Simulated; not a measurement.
## The vacancy V_Sn in SnO2 (P4_2/mnm) at charge −4

Wanted: the geometry of V_Sn at charge −4 in SnO2 (P4_2/mnm), and the states that it brings. We take a cell of 72 host atoms with 1 Sn taken out.

Program: an electronic-structure code. Level of theory: plane-wave PAW DFT, PBEsol; relaxation and single points of a defect supercell at fixed charge in a uniform background. Results are calculated unless marked as measured.

## (1) Set-up

The cell holds 71 atoms: 23 Sn and 48 O. Its edges and angles: a = 9.537 Å, b = 9.538 Å, c = 9.634 Å, α = 90.0°, β = 90.0°, γ = 90.0°. It derives from SnO2 (space group P4_2/mnm). Nearest the centre at fractional (0.500, 0.500, 0.667): O18 at 2.07 Å, O68 at 2.07 Å, O47 at 2.07 Å, O28 at 2.07 Å, O53 at 2.07 Å, O34 at 2.07 Å, Sn62 at 3.21 Å, Sn56 at 3.21 Å. The cell carries charge −4.

Known beforehand: the electronic dielectric constant, (4.60, 4.60, 4.91), and the static one, (13.48, 13.48, 10.41), from a response run on this crystal (DFPT, PBEsol) at that run's own cell.

The cell's shortest repeat is 9.5 Å.

## (2) Relaxing the atoms, PBEsol

Each atom starts 0.05 Å or so off its site in a random direction: a symmetric start keeps its symmetry, and would miss off-centre moves and Jahn–Teller distortions. Forces are taken at one point at (¼, ¼, ¼). The cell holds 4 electrons more than the neutral one, with a uniform background that keeps it neutral on the whole.

Input file qm4.relax/input.yaml:

```yaml
crystal:
  lattice:
    - [9.53658641, 0.0, 0.0]
    - [0.0, 9.53787139, 0.0]
    - [0.0, 0.0, 9.63413874]
  atoms:
    - { symbol: Sn, position: [0.25, 0.25, 0.16666667] }
    - { symbol: Sn, position: [0.0, 0.0, 0.0] }
    - { symbol: O, position: [0.1531256, 0.15317046, 0.0] }
    - { symbol: O, position: [0.4031256, 0.09682954, 0.16666667] }
    - { symbol: O, position: [0.0968744, 0.40317046, 0.16666667] }
    - { symbol: O, position: [0.3468744, 0.34682954, 0.0] }
    - { symbol: Sn, position: [0.25, 0.25, 0.5] }
    - { symbol: Sn, position: [0.0, 0.0, 0.33333333] }
    - { symbol: O, position: [0.1531256, 0.15317046, 0.33333333] }
    - { symbol: O, position: [0.4031256, 0.09682954, 0.5] }
    - { symbol: O, position: [0.0968744, 0.40317046, 0.5] }
    - { symbol: O, position: [0.3468744, 0.34682954, 0.33333333] }
    - { symbol: Sn, position: [0.25, 0.25, 0.83333333] }
    - { symbol: Sn, position: [0.0, 0.0, 0.66666667] }
    - { symbol: O, position: [0.1531256, 0.15317046, 0.66666667] }
    - { symbol: O, position: [0.4031256, 0.09682954, 0.83333333] }
    - { symbol: O, position: [0.0968744, 0.40317046, 0.83333333] }
    - { symbol: O, position: [0.3468744, 0.34682954, 0.66666667] }
    - { symbol: Sn, position: [0.25, 0.75, 0.16666667] }
    - { symbol: Sn, position: [0.0, 0.5, 0.0] }
    - { symbol: O, position: [0.1531256, 0.65317046, 0.0] }
    - { symbol: O, position: [0.4031256, 0.59682954, 0.16666667] }
    - { symbol: O, position: [0.0968744, 0.90317046, 0.16666667] }
    - { symbol: O, position: [0.3468744, 0.84682954, 0.0] }
    - { symbol: Sn, position: [0.25, 0.75, 0.5] }
    - { symbol: Sn, position: [0.0, 0.5, 0.33333333] }
    - { symbol: O, position: [0.1531256, 0.65317046, 0.33333333] }
    - { symbol: O, position: [0.4031256, 0.59682954, 0.5] }
    - { symbol: O, position: [0.0968744, 0.90317046, 0.5] }
    - { symbol: O, position: [0.3468744, 0.84682954, 0.33333333] }
    - { symbol: Sn, position: [0.25, 0.75, 0.83333333] }
    - { symbol: Sn, position: [0.0, 0.5, 0.66666667] }
    - { symbol: O, position: [0.1531256, 0.65317046, 0.66666667] }
    - { symbol: O, position: [0.4031256, 0.59682954, 0.83333333] }
    - { symbol: O, position: [0.0968744, 0.90317046, 0.83333333] }
    - { symbol: O, position: [0.3468744, 0.84682954, 0.66666667] }
    - { symbol: Sn, position: [0.75, 0.25, 0.16666667] }
    - { symbol: Sn, position: [0.5, 0.0, 0.0] }
    - { symbol: O, position: [0.6531256, 0.15317046, 0.0] }
    - { symbol: O, position: [0.9031256, 0.09682954, 0.16666667] }
    - { symbol: O, position: [0.5968744, 0.40317046, 0.16666667] }
    - { symbol: O, position: [0.8468744, 0.34682954, 0.0] }
    - { symbol: Sn, position: [0.75, 0.25, 0.5] }
    - { symbol: Sn, position: [0.5, 0.0, 0.33333333] }
    - { symbol: O, position: [0.6531256, 0.15317046, 0.33333333] }
    - { symbol: O, position: [0.9031256, 0.09682954, 0.5] }
    - { symbol: O, position: [0.5968744, 0.40317046, 0.5] }
    - { symbol: O, position: [0.8468744, 0.34682954, 0.33333333] }
    - { symbol: Sn, position: [0.75, 0.25, 0.83333333] }
    - { symbol: Sn, position: [0.5, 0.0, 0.66666667] }
    - { symbol: O, position: [0.6531256, 0.15317046, 0.66666667] }
    - { symbol: O, position: [0.9031256, 0.09682954, 0.83333333] }
    - { symbol: O, position: [0.5968744, 0.40317046, 0.83333333] }
    - { symbol: O, position: [0.8468744, 0.34682954, 0.66666667] }
    - { symbol: Sn, position: [0.75, 0.75, 0.16666667] }
    - { symbol: Sn, position: [0.5, 0.5, 0.0] }
    - { symbol: O, position: [0.6531256, 0.65317046, 0.0] }
    - { symbol: O, position: [0.9031256, 0.59682954, 0.16666667] }
    - { symbol: O, position: [0.5968744, 0.90317046, 0.16666667] }
    - { symbol: O, position: [0.8468744, 0.84682954, 0.0] }
    - { symbol: Sn, position: [0.75, 0.75, 0.5] }
    - { symbol: Sn, position: [0.5, 0.5, 0.33333333] }
    - { symbol: O, position: [0.6531256, 0.65317046, 0.33333333] }
    - { symbol: O, position: [0.9031256, 0.59682954, 0.5] }
    - { symbol: O, position: [0.5968744, 0.90317046, 0.5] }
    - { symbol: O, position: [0.8468744, 0.84682954, 0.33333333] }
    - { symbol: Sn, position: [0.75, 0.75, 0.83333333] }
    - { symbol: O, position: [0.6531256, 0.65317046, 0.66666667] }
    - { symbol: O, position: [0.9031256, 0.59682954, 0.83333333] }
    - { symbol: O, position: [0.5968744, 0.90317046, 0.83333333] }
    - { symbol: O, position: [0.8468744, 0.84682954, 0.66666667] }
  host:
    repeats: [2, 2, 3]
    atoms:
      - { symbol: Sn, position: [0.5, 0.5, 0.5] }
      - { symbol: Sn, position: [0.0, 0.0, 0.0] }
      - { symbol: O, position: [0.3062512, 0.30634092, 0.0] }
      - { symbol: O, position: [0.8062512, 0.19365908, 0.5] }
      - { symbol: O, position: [0.1937488, 0.80634092, 0.5] }
      - { symbol: O, position: [0.6937488, 0.69365908, 0.0] }
total_charge: -4
basis:
  ecutwfc: 420
  xc_grid: 2
hamiltonian:
  xc: pbesol
  pseudopotentials: { kind: paw, paw: { folder: soft_1 }, xc_functional: pbe }
kpoints:
  mp_grid: { grid: [1, 1, 1], shift: [0.25, 0.25, 0.25] }
scf:
  occupations: { method: fixed }
  max_iter: 80
output:
  forces: true
  charged_corrections:
    epsilon: [4.6, 4.6, 4.91]
    static_epsilon: [13.48, 13.48, 10.41]
    defect_position: [0.5, 0.5, 0.666667]
relax:
  f_tol: 0.02
  max_steps: 80
  random_displacement: { amplitude: 0.05, seed: 5449 }
checkpoint:
  write: "../qm4.relax.run"
  compress: false
  write_wavefunctions: true
  write_every: 100000
```

Run with:

```bash
$ dft run input.yaml --threads 4 --pin off --max-ram 15073MiB --backend cpu --events-out ev --progress --plain --runs-dir out
```

Numbers of over 12 decimals in the logs are rounded to 6 here.

Log:

```text
[... repeated set-up lines and file paths are left out, and long positions are rounded to six places ...]
Engine: dft, aarch64-unknown-linux-gnu
Pseudopotentials: kind: paw
Pseudopotential: Sn, paw, valence charge 14, recommended cutoff 420 eV (normal), soft_1/Sn.paw
Pseudopotential: O, paw, valence charge 6, recommended cutoff 420 eV (normal), soft_1/O.paw
Functional definition: PBEsol
  exchange = pbesol_x
  correlation = pbesol_c
Crystal: 71 atoms, lattice volume = 876.309 Å³
Basis set: ecut = 420 eV, 17113 PW (Γ), exchange–correlation on 128×128×144 points (8 copies of the dense FFT grid, shifted against one another)
Bands: 378, of which v1, the nominal top of the filled ones, is band 307 counted from 1 (306 counted from 0)
Symmetry: 1 space group operations
k-points: 1
Non-local potential: Sn, projectors of the file, l = 0: 2, l = 1: 2, l = 2: 2, l = 3: 1
Non-local potential: O, projectors of the file, l = 0: 2, l = 1: 2, l = 2: 1
PAW form: soft (Blöchl's): semilocal exchange-correlation on the pseudo side does not see the compensation charge
PAW frozen core: Sn, regenerated for the run's functional, and the local potential with it (the file was generated under x = pbe(κ = 0.804, μ = 0.219515), c = pbe(β = 0.066725))
PAW frozen core: O, regenerated for the run's functional, and the local potential with it (the file was generated under x = pbe(κ = 0.804, μ = 0.219515), c = pbe(β = 0.066725))
PAW one-centre angular grid: Sn, 590 points (default); XC on 64 Gauss nodes
PAW one-centre angular grid: O, 110 points (default); XC on 64 Gauss nodes
Initial density: superposition of atomic densities (chi_scale 0.1, normalization cell, long waves kept (reshape's long-wave potential 0.47 eV rms))
Initial wavefunctions: pseudopotential atomic-orbital guess
Functional: x = pbesol(κ = 0.804, μ = 0.123457), c = pbesol(β = 0.046)
SCF iter   1: F=—  HF=-163720.595052 eV  |F-HF|=—  |Δ(HF+E_count)|=         —  Δρ=6.02e-2  dr2=2.34e1  ethr=3.10e-3  ⟨swp⟩=4.0  Hψ=1227  notcnv=0  defer=68
preconditioner: auto → Resta (q_TF=auto, 2.571 Å⁻¹)  ε∞=3.5  [insulator: Δε(μ)=1.263 eV  Ē_g=19.485 eV  n_scr=250 (ndim 8)  ℏωp=31.1 eV  f_vac=0.004  ε∞_Penn≈3.5]
SCF iter   2: F=—  HF=-163717.715071 eV  |F-HF|=—  |Δ(HF+E_count)|=    2.88e0  Δρ=3.27e-2  dr2=4.49e0  ethr=3.10e-3  ⟨swp⟩=3.0  Hψ=601  notcnv=0  defer=67
SCF iter   3: F=—  HF=-163717.574815 eV  |F-HF|=—  |Δ(HF+E_count)|=   1.40e-1  Δρ=1.09e-2  dr2=1.12e0  ethr=7.32e-4  ⟨swp⟩=2.0  Hψ=465  notcnv=0  defer=67
SCF iter   4: F=—  HF=-163717.509628 eV  |F-HF|=—  |Δ(HF+E_count)|=   6.52e-2  Δρ=5.89e-3  dr2=3.53e-1  ethr=1.83e-4  ⟨swp⟩=2.0  Hψ=562  notcnv=0  defer=68
SCF iter   5: F=—  HF=-163717.473268 eV  |F-HF|=—  |Δ(HF+E_count)|=   3.64e-2  Δρ=1.61e-3  dr2=1.65e-2  ethr=5.75e-5  ⟨swp⟩=2.0  Hψ=463  notcnv=0  defer=68
SCF iter   6: F=—  HF=-163717.483013 eV  |F-HF|=—  |Δ(HF+E_count)|=   9.75e-3  Δρ=8.90e-4  dr2=5.87e-3  ethr=2.68e-6  ⟨swp⟩=2.0  Hψ=562  notcnv=0  defer=69
SCF iter   7: F=—  HF=-163717.484733 eV  |F-HF|=—  |Δ(HF+E_count)|=   1.72e-3  Δρ=3.59e-4  dr2=1.01e-3  ethr=9.56e-7  ⟨swp⟩=2.0  Hψ=463  notcnv=0  defer=69
SCF iter   8: F=—  HF=-163717.484947 eV  |F-HF|=—  |Δ(HF+E_count)|=   2.15e-4  Δρ=1.28e-4  dr2=1.29e-4  ethr=1.64e-7  ⟨swp⟩=2.0  Hψ=460  notcnv=0  defer=69
SCF iter   9: F=—  HF=-163717.484967 eV  |F-HF|=—  |Δ(HF+E_count)|=   1.94e-5  Δρ=4.63e-5  dr2=1.70e-5  ethr=2.09e-8  ⟨swp⟩=2.0  Hψ=480  notcnv=0  defer=69
SCF iter  10: F=-163717.484971 eV  HF=-163717.484973 eV  |F-HF|=1.80e-6  |Δ(HF+E_count)|=   6.48e-6  Δρ=2.32e-5  dr2=4.45e-6  ethr=1.63e-9  ⟨swp⟩=4.0  Hψ=1144  notcnv=0
SCF 1 converged in 10 iterations: F = -163717.484971 eV  dr2 = 4.45e-6
  greatest PAW one-centre occupation: 0.997 electrons in one spin orbital (limit 2), on the Sn atom at site 6 (counted from 0), in its partial waves of l = 2
relax step   1: F+E_penalty+E_count = -163717.48497149 eV  Δ(F+E_penalty+E_count) = +0.000e0 eV  max|allowed force component| = 3.147e0 eV/Å  Δτ_max = 0.0000 Å  (10 SCF iters, dr2 threshold 1.00e-5 eV, accepted)
[... the SCF cycles and remarks between the steps are left out from here to the last step ...]
relax step   2: F+E_penalty+E_count = -163720.89901712 eV  Δ(F+E_penalty+E_count) = -3.414e0 eV  max|allowed force component| = 6.882e-1 eV/Å  Δτ_max = 0.1568 Å  (7 SCF iters, dr2 threshold 1.00e-4 eV, accepted)
relax step   3: F+E_penalty+E_count = -163721.22961653 eV  Δ(F+E_penalty+E_count) = -3.306e-1 eV  max|allowed force component| = 1.213e-1 eV/Å  Δτ_max = 0.1124 Å  (7 SCF iters, dr2 threshold 2.96e-5 eV, accepted)
relax step   4: F+E_penalty+E_count = -163721.24588355 eV  Δ(F+E_penalty+E_count) = -1.627e-2 eV  max|allowed force component| = 6.071e-2 eV/Å  Δτ_max = 0.0461 Å  (7 SCF iters, dr2 threshold 9.19e-7 eV, accepted)
SCF iter   1: F=—  HF=-163721.245489 eV  |F-HF|=—  |Δ(HF+E_count)|=         —  Δρ=3.01e-4  dr2=2.89e-4  ethr=4.94e-7  ⟨swp⟩=5.0  Hψ=772  notcnv=0  defer=69
SCF iter   2: F=—  HF=-163721.245450 eV  |F-HF|=—  |Δ(HF+E_count)|=   3.90e-5  Δρ=1.50e-4  dr2=7.61e-5  ethr=4.70e-8  ⟨swp⟩=2.0  Hψ=632  notcnv=0  defer=67
SCF iter   3: F=—  HF=-163721.246348 eV  |F-HF|=—  |Δ(HF+E_count)|=   8.98e-4  Δρ=6.36e-5  dr2=2.75e-5  ethr=1.24e-8  ⟨swp⟩=2.0  Hψ=593  notcnv=0  defer=67
SCF iter   4: F=—  HF=-163721.246345 eV  |F-HF|=—  |Δ(HF+E_count)|=   3.09e-6  Δρ=1.53e-5  dr2=2.12e-6  ethr=4.48e-9  ⟨swp⟩=2.0  Hψ=509  notcnv=0  defer=67
SCF iter   5: F=—  HF=-163721.246345 eV  |F-HF|=—  |Δ(HF+E_count)|=   8.99e-9  Δρ=1.12e-5  dr2=9.29e-7  ethr=3.46e-10  ⟨swp⟩=2.0  Hψ=596  notcnv=0  defer=67
SCF iter   6: F=-163721.246345 eV  HF=-163721.246345 eV  |F-HF|=1.41e-8  |Δ(HF+E_count)|=   1.60e-7  Δρ=2.69e-6  dr2=4.55e-8  ethr=1.63e-11  ⟨swp⟩=4.0  Hψ=1479  notcnv=0
SCF 5 converged in 6 iterations: F = -163721.246345 eV  dr2 = 4.55e-8
relax step   5: F+E_penalty+E_count = -163721.24634464 eV  Δ(F+E_penalty+E_count) = -4.611e-4 eV  max|allowed force component| = 5.619e-3 eV/Å  Δτ_max = 0.0036 Å  (6 SCF iters, accepted)
NSCF: frozen V_eff on 1 k-points
the band table was solved once a step of the walk had ended and its energy, with any forces and stress, was formed, with the checks that follow a solve (1680 applications of the Hamiltonian). They found nothing against the state; [...]
SCF converged after 6 iterations
Free energy (F): -163721.246345 eV
Harris-Foulkes:  -163721.246345 eV  (|F-HF|=1.41e-8)
Internal energy: -163721.246345 eV  (E = F + TS)
E sigma→0 (E₀):  -163721.246345 eV
Fermi energy:    9.023116 eV
--- Per-component energies (eV) ---
  E_band       = -1777.812457
  E_kinetic    = 12067.379226
  E_local      = -39246.134693  (includes V_loc(G=0)·N_el)
  E_nonlocal   = 5938.271077
  E_hartree    = 17680.993048
  E_xc         = -6276.292783
  E_vxc        = -6232.397733  (∫ρ·V_xc dr)
  E_paw        = -106453.956230  (= ΣΔE_a)
  E_vpaw       = -9666.965260  (= ΣTr[D̂ρ^β])
  E_aug_tail   = 0.045658  (compensation charges beyond the density's cutoff)
  E_ewald      = -47439.796778
  E_core_change = 8.245129  (= ΣΔE_core)
  E_smearing   = -0.000000  (= −TS)
  E_closure    = 0.000000  (closes the sum)
  E_deformation_potential = -68.058714  (in the stress; not in F)
  Σ components = -163721.246345   (vs F -163721.246345, Δ=0.00e0)
--- Forces (eV/Å), atoms counted from 1 ---
  atom   1  Sn     0.00020014    -0.00027265     0.00015254
  atom   2  Sn    -0.00060794    -0.00056022    -0.00115571
  [... 15 atoms left out ...]
  atom  18  O     -0.00078834     0.00019802     0.00027210
  [... 9 atoms left out ...]
  atom  28  O     -0.00109727     0.00099082    -0.00108963
  [... 5 atoms left out ...]
  atom  34  O     -0.00021401     0.00189933     0.00090580
  [... 1 atom left out ...]
  atom  36  O      0.00017056    -0.00026929     0.00020994
  [... 10 atoms left out ...]
  atom  47  O      0.00029229    -0.00222090    -0.00080548
  [... 3 atoms left out ...]
  atom  51  O     -0.00019800     0.00059301    -0.00020838
  [... 1 atom left out ...]
  atom  53  O      0.00134980    -0.00105817     0.00055752
  [... 2 atoms left out ...]
  atom  56  Sn    -0.00045959    -0.00038335    -0.00561958
  [... 5 atoms left out ...]
  atom  62  Sn     0.00062216     0.00071568     0.00548256
  [... 5 atoms left out ...]
  atom  68  O      0.00048335    -0.00044170    -0.00002782
  [... 3 atoms left out ...]
  max |Σ_I F_I| component: 7.33e-6 eV/Å
--- Charged-cell corrections in eV (Makov–Payne, q = -4.000 e, ε = [13.480, 13.480, 10.410]) ---
  F (periodic)     = -163721.246345  (uncorrected; the corrections below are reported, never added to it)
  E_corr1          = +2.743309  (monopole, q²α_M/2ε̄L, of the cell on which ε is isotropic)
  F Makov-Payne    = -163718.503035  (F + E_corr1; no measured alignment; for a localised charge, not one spread in a band: unchecked)
  no potential alignment in this run, which stands beside a crystal: run the host's input off dft write-host-input, and read the two finished runs by dft place-levels (neither reads a slab, a wire or a sheet, whose cell leaves a vacuum)
--- Band table (eV) ---
  k-point 0: bands = ["-12.5649", "-12.5026", "-12.4189", "-12.4027", [... 370 left out ...] "19.4048", "19.5052", "19.5549", "19.6190"]
--- Relaxed structure (5 steps of the walk, 5 accepted, 0 SCFs on fresh bases) ---
  F+E_penalty+E_count = -163721.24634464 eV   max|allowed force component| = 5.619e-3 eV/Å
  atoms:
    - { symbol: Sn, position: [0.249783, 0.249563, 0.166403] }
    - { symbol: Sn, position: [0.000542, 0.000318, -0.001189] }
    [... 15 atoms left out ...]
    - { symbol: O, position: [0.343925, 0.343554, 0.666447] }
    [... 9 atoms left out ...]
    - { symbol: O, position: [0.397655, 0.603555, 0.486283] }
    [... 5 atoms left out ...]
    - { symbol: O, position: [0.397129, 0.603029, 0.846335] }
    [... 1 atom left out ...]
    - { symbol: O, position: [0.342584, 0.853513, 0.666315] }
    [... 10 atoms left out ...]
    - { symbol: O, position: [0.603973, 0.397623, 0.486278] }
    [... 3 atoms left out ...]
    - { symbol: O, position: [0.658518, 0.147135, 0.666295] }
    [... 1 atom left out ...]
    - { symbol: O, position: [0.603427, 0.397078, 0.846342] }
    [... 2 atoms left out ...]
    - { symbol: Sn, position: [0.500471, 0.500251, -0.009019] }
    [... 5 atoms left out ...]
    - { symbol: Sn, position: [0.500618, 0.500394, 0.341638] }
    [... 5 atoms left out ...]
    - { symbol: O, position: [0.657174, 0.657095, 0.666162] }
    [... 3 atoms left out ...]
```

Run time: 77 s. Hardware: 4 threads of Arm Neoverse V2, shared host; peak memory 2 GiB.

Relaxation path:

```tsv
step	energy less that of the first step (eV)	largest force component (eV/Å)
1	0.0000	3.1467
2	-3.4140	0.6882
3	-3.7446	0.1213
4	-3.7609	0.0607
5	-3.7614	0.0056
```

The atoms that moved most (Å, from the sites as typed, ahead of the random displacement, the mean shift of all atoms taken out):

```tsv
atom	dx	dy	dz	length
O53	0.057	-0.061	0.129	0.154
O47	0.062	-0.056	-0.129	0.154
O34	-0.062	0.056	0.129	0.154
O28	-0.057	0.061	-0.129	0.154
O48	0.086	-0.059	-0.033	0.109
O21	-0.086	0.059	0.033	0.109
O39	0.058	-0.086	0.033	0.109
O30	-0.058	0.085	-0.033	0.108
```

The largest force component ends at 0.0056 eV/Å, within the tolerance of 0.02 eV/Å. The energy fell by 3.76 eV, counted from the randomly displaced start.

Neighbours of the ideal centre at the end:

```tsv
atom	distance (Å)
O18	2.108
O68	2.119
O34	2.219
O53	2.221
O28	2.224
O47	2.226
Sn56	3.124
Sn62	3.131
```

(Continued in part 2 of 2.)

[Logs are printed without paths, hosts, clocks, repeated set-up lines and the standing remarks that a program may print on its own settings, such as how far it seeks lower states.]

[Hosts, paths, dates, database ids (printed as entryN), source tags and the programs' standing remarks are cut or masked in the printed files.]

[A defect's name tells the site on which it was built; relaxed atoms can leave that site.]

[For some hosts the program warned that the k-mesh of the response run may be too coarse for force constants and the static dielectric constant; such warnings are not shown here.]
